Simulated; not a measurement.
# The substitutional impurity Se_La in LiLaO2 (P2_1/c) at charge 0

Wanted: the geometry of Se_La at charge 0 in LiLaO2 (P2_1/c), and the states that it brings. We take a cell of 64 host atoms with 1 La taken out and 1 Se put in.

Program: an electronic-structure code. Level of theory: plane-wave PAW DFT, PBEsol; relaxation and single points of a defect supercell. Results are calculated unless marked as measured.

## Step 1: Set-up

The cell holds 64 atoms: 16 Li, 1 Se, 15 La and 32 O. Cell: a = 10.981 Å, b = 9.563 Å, c = 10.981 Å, α = 111.2°, β = 111.8°, γ = 111.1°. It derives from LiLaO2 (space group P2_1/c). Nearest the centre at fractional (0.313, 0.498, 0.614): Se17 at 0.00 Å, O61 at 2.41 Å, O49 at 2.45 Å, O46 at 2.46 Å, O34 at 2.48 Å, O57 at 2.50 Å, O40 at 2.53 Å, O41 at 2.54 Å.

The host's dielectric constants go in as inputs: (4.50, 4.58, 4.51) for the electrons alone, principal values (19.87, 20.07, 24.42) with the ions, from a response run on this crystal (DFPT, PBEsol) at that run's own cell.

The cell's shortest repeat is 9.6 Å.

The run is spin-polarised, with the moment locked to 1 μB.

## Step 2: Relaxation, PBEsol

Each atom starts 0.05 Å or so off its site in a random direction. Forces are taken at one point at (¼, ¼, ¼). The electron count is odd, so at least one spin is unpaired; this run locks the moment at 1 μB.

Input file q0_M1.relax/input.yaml:

```yaml
crystal:
  lattice:
    - [-7.10172383, 6.15869257, 5.67639954]
    - [4.55785073, -6.15869257, 5.72242795]
    - [7.10172383, 6.15869257, -5.67639954]
  atoms:
    - { symbol: Li, position: [0.33570452, 0.3238903, 0.34722589] }
    - { symbol: Li, position: [0.33570452, 0.8238903, 0.84722589] }
    - { symbol: Li, position: [0.83570452, 0.3238903, 0.84722589] }
    - { symbol: Li, position: [0.83570452, 0.8238903, 0.34722589] }
    - { symbol: Li, position: [0.02333559, 0.4261097, 0.26181421] }
    - { symbol: Li, position: [0.02333559, 0.9261097, 0.76181421] }
    - { symbol: Li, position: [0.52333559, 0.4261097, 0.76181421] }
    - { symbol: Li, position: [0.52333559, 0.9261097, 0.26181421] }
    - { symbol: Li, position: [0.16429548, 0.1761097, 0.65277411] }
    - { symbol: Li, position: [0.16429548, 0.6761097, 0.15277411] }
    - { symbol: Li, position: [0.66429548, 0.1761097, 0.15277411] }
    - { symbol: Li, position: [0.66429548, 0.6761097, 0.65277411] }
    - { symbol: Li, position: [0.47666441, 0.0738903, 0.73818579] }
    - { symbol: Li, position: [0.47666441, 0.5738903, 0.23818579] }
    - { symbol: Li, position: [0.97666441, 0.0738903, 0.23818579] }
    - { symbol: Li, position: [0.97666441, 0.5738903, 0.73818579] }
    - { symbol: La, position: [0.31346854, 0.49787746, 0.61403179] }
    - { symbol: La, position: [0.31346854, 0.99787746, 0.11403179] }
    - { symbol: La, position: [0.81346854, 0.49787746, 0.11403179] }
    - { symbol: La, position: [0.81346854, 0.99787746, 0.61403179] }
    - { symbol: La, position: [0.11615433, 0.25212254, 0.06559107] }
    - { symbol: La, position: [0.11615433, 0.75212254, 0.56559107] }
    - { symbol: La, position: [0.61615433, 0.25212254, 0.56559107] }
    - { symbol: La, position: [0.61615433, 0.75212254, 0.06559107] }
    - { symbol: La, position: [0.18653146, 0.00212254, 0.38596821] }
    - { symbol: La, position: [0.18653146, 0.50212254, 0.88596821] }
    - { symbol: La, position: [0.68653146, 0.00212254, 0.88596821] }
    - { symbol: La, position: [0.68653146, 0.50212254, 0.38596821] }
    - { symbol: La, position: [0.38384567, 0.24787746, 0.93440893] }
    - { symbol: La, position: [0.38384567, 0.74787746, 0.43440893] }
    - { symbol: La, position: [0.88384567, 0.24787746, 0.43440893] }
    - { symbol: La, position: [0.88384567, 0.74787746, 0.93440893] }
    - { symbol: O, position: [0.12729314, 0.05250471, 0.16469353] }
    - { symbol: O, position: [0.12729314, 0.55250471, 0.66469353] }
    - { symbol: O, position: [0.62729314, 0.05250471, 0.66469353] }
    - { symbol: O, position: [0.62729314, 0.55250471, 0.16469353] }
    - { symbol: O, position: [0.11218881, 0.19749529, 0.82478842] }
    - { symbol: O, position: [0.11218881, 0.69749529, 0.32478842] }
    - { symbol: O, position: [0.61218881, 0.19749529, 0.32478842] }
    - { symbol: O, position: [0.61218881, 0.69749529, 0.82478842] }
    - { symbol: O, position: [0.37270686, 0.44749529, 0.83530647] }
    - { symbol: O, position: [0.37270686, 0.94749529, 0.33530647] }
    - { symbol: O, position: [0.87270686, 0.44749529, 0.33530647] }
    - { symbol: O, position: [0.87270686, 0.94749529, 0.83530647] }
    - { symbol: O, position: [0.38781119, 0.30250471, 0.17521158] }
    - { symbol: O, position: [0.38781119, 0.80250471, 0.67521158] }
    - { symbol: O, position: [0.88781119, 0.30250471, 0.67521158] }
    - { symbol: O, position: [0.88781119, 0.80250471, 0.17521158] }
    - { symbol: O, position: [0.08328271, 0.18499896, 0.47130777] }
    - { symbol: O, position: [0.08328271, 0.68499896, 0.97130777] }
    - { symbol: O, position: [0.58328271, 0.18499896, 0.97130777] }
    - { symbol: O, position: [0.58328271, 0.68499896, 0.47130777] }
    - { symbol: O, position: [0.28630881, 0.06500104, 0.64828375] }
    - { symbol: O, position: [0.28630881, 0.56500104, 0.14828375] }
    - { symbol: O, position: [0.78630881, 0.06500104, 0.14828375] }
    - { symbol: O, position: [0.78630881, 0.56500104, 0.64828375] }
    - { symbol: O, position: [0.41671729, 0.31500104, 0.52869223] }
    - { symbol: O, position: [0.41671729, 0.81500104, 0.02869223] }
    - { symbol: O, position: [0.91671729, 0.31500104, 0.02869223] }
    - { symbol: O, position: [0.91671729, 0.81500104, 0.52869223] }
    - { symbol: O, position: [0.21369119, 0.43499896, 0.35171625] }
    - { symbol: O, position: [0.21369119, 0.93499896, 0.85171625] }
    - { symbol: O, position: [0.71369119, 0.43499896, 0.85171625] }
    - { symbol: O, position: [0.71369119, 0.93499896, 0.35171625] }
  supercell: [1, 1, 1]
  defects: [{ substitution: { at: 16, symbol: Se } }]
basis:
  ecutwfc: 420
  xc_grid: 2
hamiltonian:
  xc: pbesol
kpoints:
  mp_grid: { grid: [1, 1, 1], shift: [0.25, 0.25, 0.25] }
magnetization:
  spin_polarized: true
  initial_magnetization: 1
  spin_locking: { lock_magnetization: hard }
scf:
  occupations: { method: fixed }
  max_iter: 80
output:
  forces: true
  charged_corrections:
    epsilon: [4.5, 4.58, 4.51]
    static_epsilon: [[20.94, 0.0, 1.74], [0.0, 19.87, 0.0], [1.74, 0.0, 23.55]]
relax:
  f_tol: 0.02
  max_steps: 80
  random_displacement: { amplitude: 0.05, seed: 9581 }
checkpoint:
  write: "../q0_M1.relax.run"
  compress: false
  write_wavefunctions: true
  write_every: 100000
```

Run with:

```
$ dft run input.yaml --threads 4 --pin off --max-ram 7536MiB --backend cpu --events-out ev --progress --plain --runs-dir out
```

Numbers of over 12 decimals in the logs are rounded to 6 here.

The program printed:

```text
[... repeated set-up lines and file paths are left out, and long positions are rounded to six places ...]
Engine: dft, aarch64-unknown-linux-gnu
Pseudopotentials: kind: paw
Pseudopotential: Li, paw, valence charge 3, recommended cutoff 420 eV (normal), Li.paw
Pseudopotential: Se, paw, valence charge 16, recommended cutoff 420 eV (normal), Se.paw
Pseudopotential: La, paw, valence charge 11, recommended cutoff 420 eV (normal), La.paw
Pseudopotential: O, paw, valence charge 6, recommended cutoff 420 eV (normal), O.paw
Functional definition: PBEsol
  exchange = pbesol_x
  correlation = pbesol_c
Crystal: 64 atoms, lattice volume = 819.245 Å³
Basis set: ecut = 420 eV, 16015 PW (Γ), exchange–correlation on 150×128×150 points (8 copies of the dense FFT grid, shifted against one another)
Bands: 275, of which v1, the nominal top of the filled ones, is band 211 counted from 1 (210 counted from 0)
Symmetry: 1 space group operations
k-points: 1
Non-local potential: Li, projectors of the file, l = 0: 3, l = 1: 2, l = 2: 1
Non-local potential: Se, projectors of the file, l = 0: 2, l = 1: 2, l = 2: 3, l = 3: 1
Non-local potential: La, projectors of the file, l = 0: 3, l = 1: 2, l = 2: 2, l = 3: 3
Non-local potential: O, projectors of the file, l = 0: 2, l = 1: 2, l = 2: 1
PAW form: soft (Blöchl's): semilocal exchange-correlation on the pseudo side does not see the compensation charge
PAW frozen core: Se, regenerated for the run's functional, and the local potential with it (the file was generated under x = pbe(κ = 0.804, μ = 0.219515), c = pbe(β = 0.066725))
PAW frozen core: La, regenerated for the run's functional, and the local potential with it (the file was generated under x = pbe(κ = 0.804, μ = 0.219515), c = pbe(β = 0.066725))
PAW frozen core: O, regenerated for the run's functional, and the local potential with it (the file was generated under x = pbe(κ = 0.804, μ = 0.219515), c = pbe(β = 0.066725))
PAW one-centre angular grid: Li, 110 points (default); XC on 64 Gauss nodes
PAW one-centre angular grid: Se, 590 points (default); XC on 64 Gauss nodes
PAW one-centre angular grid: La, 590 points (default); XC on 64 Gauss nodes
PAW one-centre angular grid: O, 110 points (default); XC on 64 Gauss nodes
Initial density: superposition of atomic densities (chi_scale 0.1, normalization cell, long waves kept (reshape's long-wave potential 0.23 eV rms))
Starting moments: Σ|m| = 1 μB on 64 of 64 sites
Initial wavefunctions: pseudopotential atomic-orbital guess
Functional: x = pbesol(κ = 0.804, μ = 0.123457), c = pbesol(β = 0.046)
SCF iter   1: F=—  HF=-119147.054463 eV  |F-HF|=—  |Δ(HF+E_count)|=         —  Δρ=4.06e-2 (↑4.06e-2 ↓3.81e-2)  dr2=1.09e2  dr2_m=1.08e-1  M=1.000 μB ∫|m|=1.038 μB  β_m=0.30  ethr=3.10e-3  ⟨swp⟩=4.0  Hψ=1864  notcnv=0  defer=78
preconditioner: auto → Resta (q_TF=auto, 2.442 Å⁻¹)  ε∞=6.2  [insulator: Δε(μ)=0.040 eV  Ē_g=10.670 eV  n_scr=206 (ndim 8)  ℏωp=24.2 eV  f_vac=0.000  ε∞_Penn≈6.2]
spin=Collinear: Resta preconditioning applied to the charge; magnetization (m = ρ↑ − ρ↓) channel mixes plain (no charge-response kernel on spin).
SCF iter   2: F=—  HF=-119132.642827 eV  |F-HF|=—  |Δ(HF+E_count)|=    1.44e1  Δρ=1.78e-2 (↑1.61e-2 ↓1.78e-2)  dr2=2.42e1  dr2_m=5.42e-2  M=1.000 μB ∫|m|=1.023 μB  β_m=0.38  ethr=3.10e-3  ⟨swp⟩=9.0  Hψ=1580  notcnv=0  defer=117
SCF iter   3: F=—  HF=-119129.647153 eV  |F-HF|=—  |Δ(HF+E_count)|=    3.00e0  Δρ=1.05e-2 (↑1.02e-2 ↓1.05e-2)  dr2=4.88e0  dr2_m=8.76e-2  M=1.000 μB ∫|m|=1.057 μB  β_m=0.47  ethr=3.10e-3  ⟨swp⟩=6.5  Hψ=1686  notcnv=0  defer=123
SCF iter   4: F=—  HF=-119129.080217 eV  |F-HF|=—  |Δ(HF+E_count)|=   5.67e-1  Δρ=4.84e-3 (↑4.84e-3 ↓4.50e-3)  dr2=9.18e-1  dr2_m=1.40e-2  M=1.000 μB ∫|m|=1.106 μB  β_m=0.57  ethr=1.16e-3  ⟨swp⟩=4.0  Hψ=1005  notcnv=0  defer=124
SCF iter   5: F=—  HF=-119129.039174 eV  |F-HF|=—  |Δ(HF+E_count)|=   4.10e-2  Δρ=2.95e-3 (↑2.95e-3 ↓2.14e-3)  dr2=2.47e-1  dr2_m=5.24e-3  M=1.000 μB ∫|m|=1.137 μB  β_m=0.56  ethr=2.18e-4  ⟨swp⟩=3.0  Hψ=752  notcnv=0  defer=125
SCF iter   6: F=—  HF=-119129.036240 eV  |F-HF|=—  |Δ(HF+E_count)|=   2.93e-3  Δρ=2.27e-3 (↑2.27e-3 ↓1.36e-3)  dr2=1.08e-1  dr2_m=4.23e-3  M=1.000 μB ∫|m|=1.161 μB  β_m=0.52  ethr=5.87e-5  ⟨swp⟩=3.0  Hψ=948  notcnv=0  defer=125
SCF iter   7: F=—  HF=-119129.033735 eV  |F-HF|=—  |Δ(HF+E_count)|=   2.51e-3  Δρ=7.81e-4 (↑7.81e-4 ↓6.11e-4)  dr2=1.40e-2  dr2_m=4.65e-4  M=1.000 μB ∫|m|=1.154 μB  β_m=0.54  ethr=2.57e-5  ⟨swp⟩=3.0  Hψ=693  notcnv=0  defer=125
SCF iter   8: F=—  HF=-119129.035495 eV  |F-HF|=—  |Δ(HF+E_count)|=   1.76e-3  Δρ=2.85e-4 (↑2.85e-4 ↓2.73e-4)  dr2=2.63e-3  dr2_m=1.75e-5  M=1.000 μB ∫|m|=1.158 μB  β_m=0.59  ethr=3.33e-6  ⟨swp⟩=3.0  Hψ=688  notcnv=0  defer=125
SCF iter   9: F=—  HF=-119129.036185 eV  |F-HF|=—  |Δ(HF+E_count)|=   6.90e-4  Δρ=1.37e-4 (↑1.37e-4 ↓1.23e-4)  dr2=5.36e-4  dr2_m=8.10e-6  M=1.000 μB ∫|m|=1.159 μB  β_m=0.61  ethr=6.25e-7  ⟨swp⟩=2.0  Hψ=975  notcnv=0  defer=125
SCF iter  10: F=—  HF=-119129.036247 eV  |F-HF|=—  |Δ(HF+E_count)|=   6.17e-5  Δρ=5.43e-5 (↑5.35e-5 ↓5.43e-5)  dr2=1.10e-4  dr2_m=4.33e-7  M=1.000 μB ∫|m|=1.159 μB  β_m=0.63  ethr=1.27e-7  ⟨swp⟩=2.0  Hψ=733  notcnv=0  defer=125
SCF iter  11: F=—  HF=-119129.036257 eV  |F-HF|=—  |Δ(HF+E_count)|=   1.01e-5  Δρ=2.94e-5 (↑2.69e-5 ↓2.94e-5)  dr2=2.53e-5  dr2_m=1.03e-7  M=1.000 μB ∫|m|=1.159 μB  β_m=0.68  ethr=2.62e-8  ⟨swp⟩=2.0  Hψ=860  notcnv=0  defer=125
SCF iter  12: F=—  HF=-119129.036261 eV  |F-HF|=—  |Δ(HF+E_count)|=   4.03e-6  Δρ=1.88e-5 (↑1.88e-5 ↓1.72e-5)  dr2=1.07e-5  dr2_m=5.68e-8  M=1.000 μB ∫|m|=1.159 μB  β_m=0.65  ethr=2.38e-9  ⟨swp⟩=4.0  Hψ=1482  notcnv=0
SCF iter  13: F=-119129.036261 eV  HF=-119129.036261 eV  |F-HF|=3.02e-7  |Δ(HF+E_count)|=   1.68e-8  Δρ=5.62e-6 (↑5.59e-6 ↓5.62e-6)  dr2=1.01e-6  dr2_m=1.06e-8  M=1.000 μB ∫|m|=1.159 μB  ethr=2.38e-9  ⟨swp⟩=4.0  Hψ=1402  notcnv=0
SCF 1 converged in 13 iterations: F = -119129.036261 eV  dr2 = 1.01e-6
  greatest PAW one-centre occupation: 1.000 electrons in one spin orbital (limit 2), on the Li atom at site 15 (counted from 0), in its partial waves of l = 0
relax step   1: F+E_penalty+E_count = -119129.03626057 eV  Δ(F+E_penalty+E_count) = +0.000e0 eV  max|allowed force component| = 8.634e-1 eV/Å  Δτ_max = 0.0000 Å  (13 SCF iters, dr2 threshold 1.00e-5 eV, accepted)
[... the SCF cycles and remarks between the steps are left out from here to the last step ...]
[...]
relax step   8: F+E_penalty+E_count = -119131.30508623 eV  Δ(F+E_penalty+E_count) = -3.363e-1 eV  max|allowed force component| = 4.347e-1 eV/Å  Δτ_max = 0.1320 Å  (7 SCF iters, dr2 threshold 1.00e-4 eV, accepted)
relax step   9: F+E_penalty+E_count = -119131.47016488 eV  Δ(F+E_penalty+E_count) = -1.651e-1 eV  max|allowed force component| = 3.589e-1 eV/Å  Δτ_max = 0.2000 Å  (8 SCF iters, dr2 threshold 1.18e-5 eV, accepted)
relax step  10: F+E_penalty+E_count = -119131.52498512 eV  Δ(F+E_penalty+E_count) = -5.482e-2 eV  max|allowed force component| = 2.498e-1 eV/Å  Δτ_max = 0.1395 Å  (8 SCF iters, dr2 threshold 8.05e-6 eV, accepted)
relax step  11: F+E_penalty+E_count = -119131.56188842 eV  Δ(F+E_penalty+E_count) = -3.690e-2 eV  max|allowed force component| = 1.485e-1 eV/Å  Δτ_max = 0.0823 Å  (7 SCF iters, dr2 threshold 3.02e-5 eV, accepted)
relax step  12: F+E_penalty+E_count = -119131.59856825 eV  Δ(F+E_penalty+E_count) = -3.668e-2 eV  max|allowed force component| = 2.553e-1 eV/Å  Δτ_max = 0.1220 Å  (8 SCF iters, dr2 threshold 7.79e-6 eV, accepted)
relax step  13: F+E_penalty+E_count = -119131.61812410 eV  Δ(F+E_penalty+E_count) = -1.956e-2 eV  max|allowed force component| = 3.533e-1 eV/Å  Δτ_max = 0.1882 Å  (8 SCF iters, dr2 threshold 2.30e-5 eV, accepted)
relax step  14: F+E_penalty+E_count = -119131.65395751 eV  Δ(F+E_penalty+E_count) = -3.583e-2 eV  max|allowed force component| = 1.804e-1 eV/Å  Δτ_max = 0.0416 Å  (5 SCF iters, dr2 threshold 1.00e-4 eV, accepted)
relax step  15: F+E_penalty+E_count = -119131.68349058 eV  Δ(F+E_penalty+E_count) = -2.953e-2 eV  max|allowed force component| = 3.706e-1 eV/Å  Δτ_max = 0.1231 Å  (8 SCF iters, dr2 threshold 8.49e-6 eV, accepted)
relax step  16: F+E_penalty+E_count = -119131.70207694 eV  Δ(F+E_penalty+E_count) = -1.859e-2 eV  max|allowed force component| = 1.080e-1 eV/Å  Δτ_max = 0.0639 Å  (6 SCF iters, dr2 threshold 3.58e-5 eV, accepted)
relax step  17: F+E_penalty+E_count = -119131.71190011 eV  Δ(F+E_penalty+E_count) = -9.823e-3 eV  max|allowed force component| = 9.465e-2 eV/Å  Δτ_max = 0.0569 Å  (8 SCF iters, dr2 threshold 9.90e-7 eV, accepted)
relax step  18: F+E_penalty+E_count = -119131.73275987 eV  Δ(F+E_penalty+E_count) = -2.086e-2 eV  max|allowed force component| = 1.700e-1 eV/Å  Δτ_max = 0.2000 Å  (9 SCF iters, dr2 threshold 7.61e-7 eV, accepted)
relax step  19: F+E_penalty+E_count = -119131.75033042 eV  Δ(F+E_penalty+E_count) = -1.757e-2 eV  max|allowed force component| = 1.790e-1 eV/Å  Δτ_max = 0.1359 Å  (7 SCF iters, dr2 threshold 2.22e-5 eV, accepted)
relax step  20: F+E_penalty+E_count = -119131.76425899 eV  Δ(F+E_penalty+E_count) = -1.393e-2 eV  max|allowed force component| = 7.932e-2 eV/Å  Δτ_max = 0.0685 Å  (6 SCF iters, dr2 threshold 3.21e-5 eV, accepted)
relax step  21: F+E_penalty+E_count = -119131.76934684 eV  Δ(F+E_penalty+E_count) = -5.088e-3 eV  max|allowed force component| = 5.412e-2 eV/Å  Δτ_max = 0.0230 Å  (7 SCF iters, dr2 threshold 1.23e-6 eV, accepted)
relax step  22: F+E_penalty+E_count = -119131.77136848 eV  Δ(F+E_penalty+E_count) = -2.022e-3 eV  max|allowed force component| = 1.968e-2 eV/Å  Δτ_max = 0.0094 Å  (7 SCF iters, dr2 threshold 5.75e-7 eV, accepted)
iter 1 solved again at ethr=2.77e-11 eV; its pass at ethr=3.10e-3 eV (dr2=1.17e-7 eV) is discarded
SCF iter   1: F=—  HF=-119131.771369 eV  |F-HF|=—  |Δ(HF+E_count)|=         —  Δρ=2.00e-6 (↑2.00e-6 ↓1.99e-6)  dr2=1.17e-7  dr2_m=1.75e-10  M=1.000 μB ∫|m|=1.090 μB  β_m=0.30  ethr=2.77e-11  ⟨swp⟩=1.0  Hψ=1250  notcnv=0  defer=113
SCF iter   2: F=-119131.771369 eV  HF=-119131.771369 eV  |F-HF|=7.86e-10  |Δ(HF+E_count)|=   1.78e-8  Δρ=6.36e-7 (↑6.36e-7 ↓6.18e-7)  dr2=1.53e-8  dr2_m=1.46e-10  M=1.000 μB ∫|m|=1.090 μB  ethr=2.38e-11  ⟨swp⟩=2.0  Hψ=1538  notcnv=0
SCF 23 converged in 2 iterations: F = -119131.771369 eV  dr2 = 1.53e-8
relax step  23: F+E_penalty+E_count = -119131.77136855 eV  Δ(F+E_penalty+E_count) = -6.985e-8 eV  max|allowed force component| = 1.967e-2 eV/Å  Δτ_max = 0.0000 Å  (2 SCF iters, accepted)
NSCF: frozen V_eff on 1 k-points
the band table was solved once a step of the walk had ended and its energy, with any forces and stress, was formed, with the checks that follow a solve (2744 applications of the Hamiltonian). They found nothing against the state; [...]
SCF converged after 2 iterations
Magnetization: 1.0000 μB (211.0000 up, 210.0000 down)
Absolute magnetization: 1.0763 μB (∫|ρ↑−ρ↓|, with the PAW one-centre terms)
Spin contamination: 0.0018 ħ² per cell (⟨S²⟩ above its minimum at these occupations)
Per-site moments (μB) at R_I (Å): [(0.001307, 0.753890), (-0.000228578, 0.784981), (4.7510692249627634e-5, 0.790174), [... 61 left out ...]
Free energy (F): -119131.771369 eV
Harris-Foulkes:  -119131.771369 eV  (|F-HF|=7.86e-10)
Internal energy: -119131.771369 eV  (E = F + TS)
E sigma→0 (E₀):  -119131.771369 eV
Fermi energy:    9.388243 (↑ 9.388243, ↓ 8.395868) eV
--- Per-component energies (eV) ---
  E_band       = -1704.465512
  E_kinetic    = 8990.355613
  E_local      = -18852.591748  (includes V_loc(G=0)·N_el)
  E_nonlocal   = 1900.541714
  E_hartree    = 6965.887197
  E_xc         = -4720.912213
  E_vxc        = -5573.067515  (∫ρ·V_xc dr)
  E_paw        = -86997.154705  (= ΣΔE_a)
  E_vpaw       = -2101.552805  (= ΣTr[D̂ρ^β])
  E_aug_tail   = 0.076900  (compensation charges beyond the density's cutoff)
  E_ewald      = -26422.654433
  E_core_change = 4.680305  (= ΣΔE_core)
  E_smearing   = -0.000000  (= −TS)
  E_closure    = -0.000000  (closes the sum)
  Σ components = -119131.771369   (vs F -119131.771369, Δ=0.00e0)
--- Forces (eV/Å), atoms counted from 1 ---
  atom   1  Li     0.00339671     0.00458834     0.00644684
  atom   2  Li     0.00223710    -0.00599037     0.00284262
  [... 4 atoms left out ...]
  atom   7  Li     0.00100095     0.01042019     0.00209580
  [... 9 atoms left out ...]
  atom  17  Se    -0.01455732    -0.00826890     0.00828003
  [... 16 atoms left out ...]
  atom  34  O     -0.00310183    -0.01565393    -0.00337568
  [... 5 atoms left out ...]
  atom  40  O     -0.00263190    -0.00659999    -0.00176817
  atom  41  O     -0.00221898    -0.01195867    -0.00372808
  [... 4 atoms left out ...]
  atom  46  O      0.00707310     0.01047297    -0.00592974
  [... 2 atoms left out ...]
  atom  49  O     -0.00254069    -0.00954387     0.01688622
  [... 7 atoms left out ...]
  atom  57  O      0.00230656    -0.00268341     0.00109677
  [... 3 atoms left out ...]
  atom  61  O      0.01580165    -0.00196725    -0.01160881
  [... 3 atoms left out ...]
  max |Σ_I F_I| component: 2.66e-5 eV/Å
--- Band table (eV) ---
  k-point 0 ↑: bands = ["-40.2130", "-40.2088", "-40.0562", "-40.0381", [... 267 left out ...] "13.8507", "13.8585", "13.8622", "13.8720"]
  k-point 0 ↓: bands = ["-40.1932", "-40.1881", "-39.9711", "-39.9535", [... 267 left out ...] "13.8526", "13.8598", "13.8657", "13.8758"]
--- Relaxed structure (23 steps of the walk, 23 accepted, 0 SCFs on fresh bases) ---
  F+E_penalty+E_count = -119131.77136855 eV   max|allowed force component| = 1.967e-2 eV/Å
  atoms:
    - { symbol: Li, position: [0.335023, 0.322738, 0.344997] }
    - { symbol: Li, position: [0.326104, 0.801964, 0.839679] }
    [... 4 atoms left out ...]
    - { symbol: Li, position: [0.489130, 0.445997, 0.738042] }
    [... 9 atoms left out ...]
    - { symbol: Se, position: [0.246595, 0.485283, 0.554673] }
    [... 16 atoms left out ...]
    - { symbol: O, position: [0.120540, 0.560660, 0.677332] }
    [... 5 atoms left out ...]
    - { symbol: O, position: [0.633076, 0.710464, 0.843745] }
    - { symbol: O, position: [0.380724, 0.451317, 0.854267] }
    [... 4 atoms left out ...]
    - { symbol: O, position: [0.361808, 0.747493, 0.649333] }
    [... 2 atoms left out ...]
    - { symbol: O, position: [0.095246, 0.204770, 0.470296] }
    [... 7 atoms left out ...]
    - { symbol: O, position: [0.436775, 0.325262, 0.521330] }
    [... 3 atoms left out ...]
    - { symbol: O, position: [0.206188, 0.426397, 0.360914] }
    [... 3 atoms left out ...]
```

Run time: 9.6 min. Hardware: 4 threads of Arm Neoverse V1, shared host; peak memory 2.7 GiB.

(Part 1 of 2 ends here.)

[Logs are printed without paths, hosts, clocks, repeated set-up lines and the standing remarks that a program may print on its own settings, such as how far it seeks lower states.]

[Hosts, paths, dates, database ids (printed as entryN), source tags and the programs' standing remarks are cut or masked in the printed files.]

[A defect's name tells the site on which it was built; relaxed atoms can leave that site.]

[For some hosts the program warned that the k-mesh of the response run may be too coarse for force constants and the static dielectric constant; such warnings are not shown here.]
